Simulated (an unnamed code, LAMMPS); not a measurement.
# Settings and their price: glassy 22SiO2-48B2O3-15CaO-15K2O (mol %) (103 atoms)

Density of this cell: 2.26 g/cm³. The cell holds 103 atoms: 6 Si, 26 B, 4 Ca, 8 K and 59 O. Its edges and angles: a = 11.110 Å, b = 11.110 Å, c = 11.110 Å, α = 90.0°, β = 90.0°, γ = 90.0°. 103 atoms (6 Si, 26 B, 4 Ca, 8 K, 59 O) placed at random at 2.25 g/cm³, melted at 3000 K for 20 ps at fixed volume with the Buckingham and Coulomb pair potential of Guillot and Sator (Geochim. Cosmochim. Acta 71, 1249 (2007)) with the boron terms of Wang et al. (J. Non-Cryst. Solids 498, 294 (2018)). Quenched from 3000 K to 300 K at 20 K/ps and fixed volume, held 10 ps at zero pressure.

Geometry: as in the input.

Reference run: Kohn-Sham DFT, PBE, PAW (set soft_2), plane waves (unnamed code), cutoff 420 eV, Γ point, gaussian smearing of 0.05 eV.

* r.m.s. force component: 1.168 eV/Å
* pressure: -3.693 GPa
* gap (highest filled to lowest empty level): 1.97 eV
* SCF cycles: 11
* time: 24 s on 4 threads of Arm Neoverse V2, shared host

Q: Estimate how much each variant changes the results, and its time and memory.
- accuracy high
- k-mesh 2×2×2
- support functions medium
- functional revPBE
- functional RPBE
- hamiltonian.xc = "rpbe", magnetization.spin_polarized = true and starting moments = "other"

Differences are against the plane-wave reference (Kohn-Sham DFT, PBE, PAW (set soft_2), plane waves), whose r.m.s. force component is 1.17 eV/Å. Energies are set beside the reference only for runs with its functional, potentials and electron count. Times are for 4 threads of Arm Neoverse V2, shared host. The reference's time includes grids, which some other runs skip.

```
                                                                                        run  Δ force, r.m.s. (meV/Å)  share of r.m.s. force (%)  Δ energy (meV/atom)  Δ pressure (GPa)  Δ gap (eV)  cycles     time  host memory (GiB)
                                                                                  reference                        -                          -                    -                 -           -      11     24 s                1.8
                                                                              accuracy high                    0.003                     3.0e-4                    0                 0           0      13     26 s                2.0
                                                                               k-mesh 2×2×2                     2.85                      0.244               -0.288            8.0e-4     -6.0e-4      11  3.5 min                6.1
                                                                   support functions medium                     1.26                      0.108                -4.75            0.0176     -4.0e-4      15  3.4 min                4.3
                                                                          functional revPBE                     47.0                       4.02                    -              2.30       0.186      10     20 s                1.8
                                                                            functional RPBE                     62.6                       5.36                    -              2.93      0.0408      10     20 s                1.8
hamiltonian.xc = "rpbe", magnetization.spin_polarized = true and starting moments = "other"                     62.6                       5.36                    -              2.93      0.0408      17     73 s                3.5
```

Among the changes of functional, dispersion, potentials or spin set against this reference that can be judged, functional RPBE moves the forces most, by 63 meV/Å r.m.s. (5.4 %). Left aside here: hamiltonian.xc = "rpbe", magnetization.spin_polarized = true and starting moments = "other" (63 meV/Å). Among numerical settings the force difference runs from 0.003 meV/Å (accuracy high) to 2.8 meV/Å (k-mesh 2×2×2). At 103 atoms the run with support functions medium takes roughly 8.3 times the time of plane waves (whose run also made extra analyses, so the like-for-like ratio is larger), in 15 SCF cycles against 11. In energy the support functions at preset levels lie below plane waves at 420 eV. Their grid holds more waves than that cutoff, so part of the difference is likely the reference's own basis error. 

[Logs are printed without paths, hosts, clocks, repeated set-up lines and the standing remarks that a program may print on its own settings, such as how far it seeks lower states.]

[Hosts, paths, dates, database ids (printed as entryN), source tags and the programs' standing remarks are cut or masked in the printed files.]
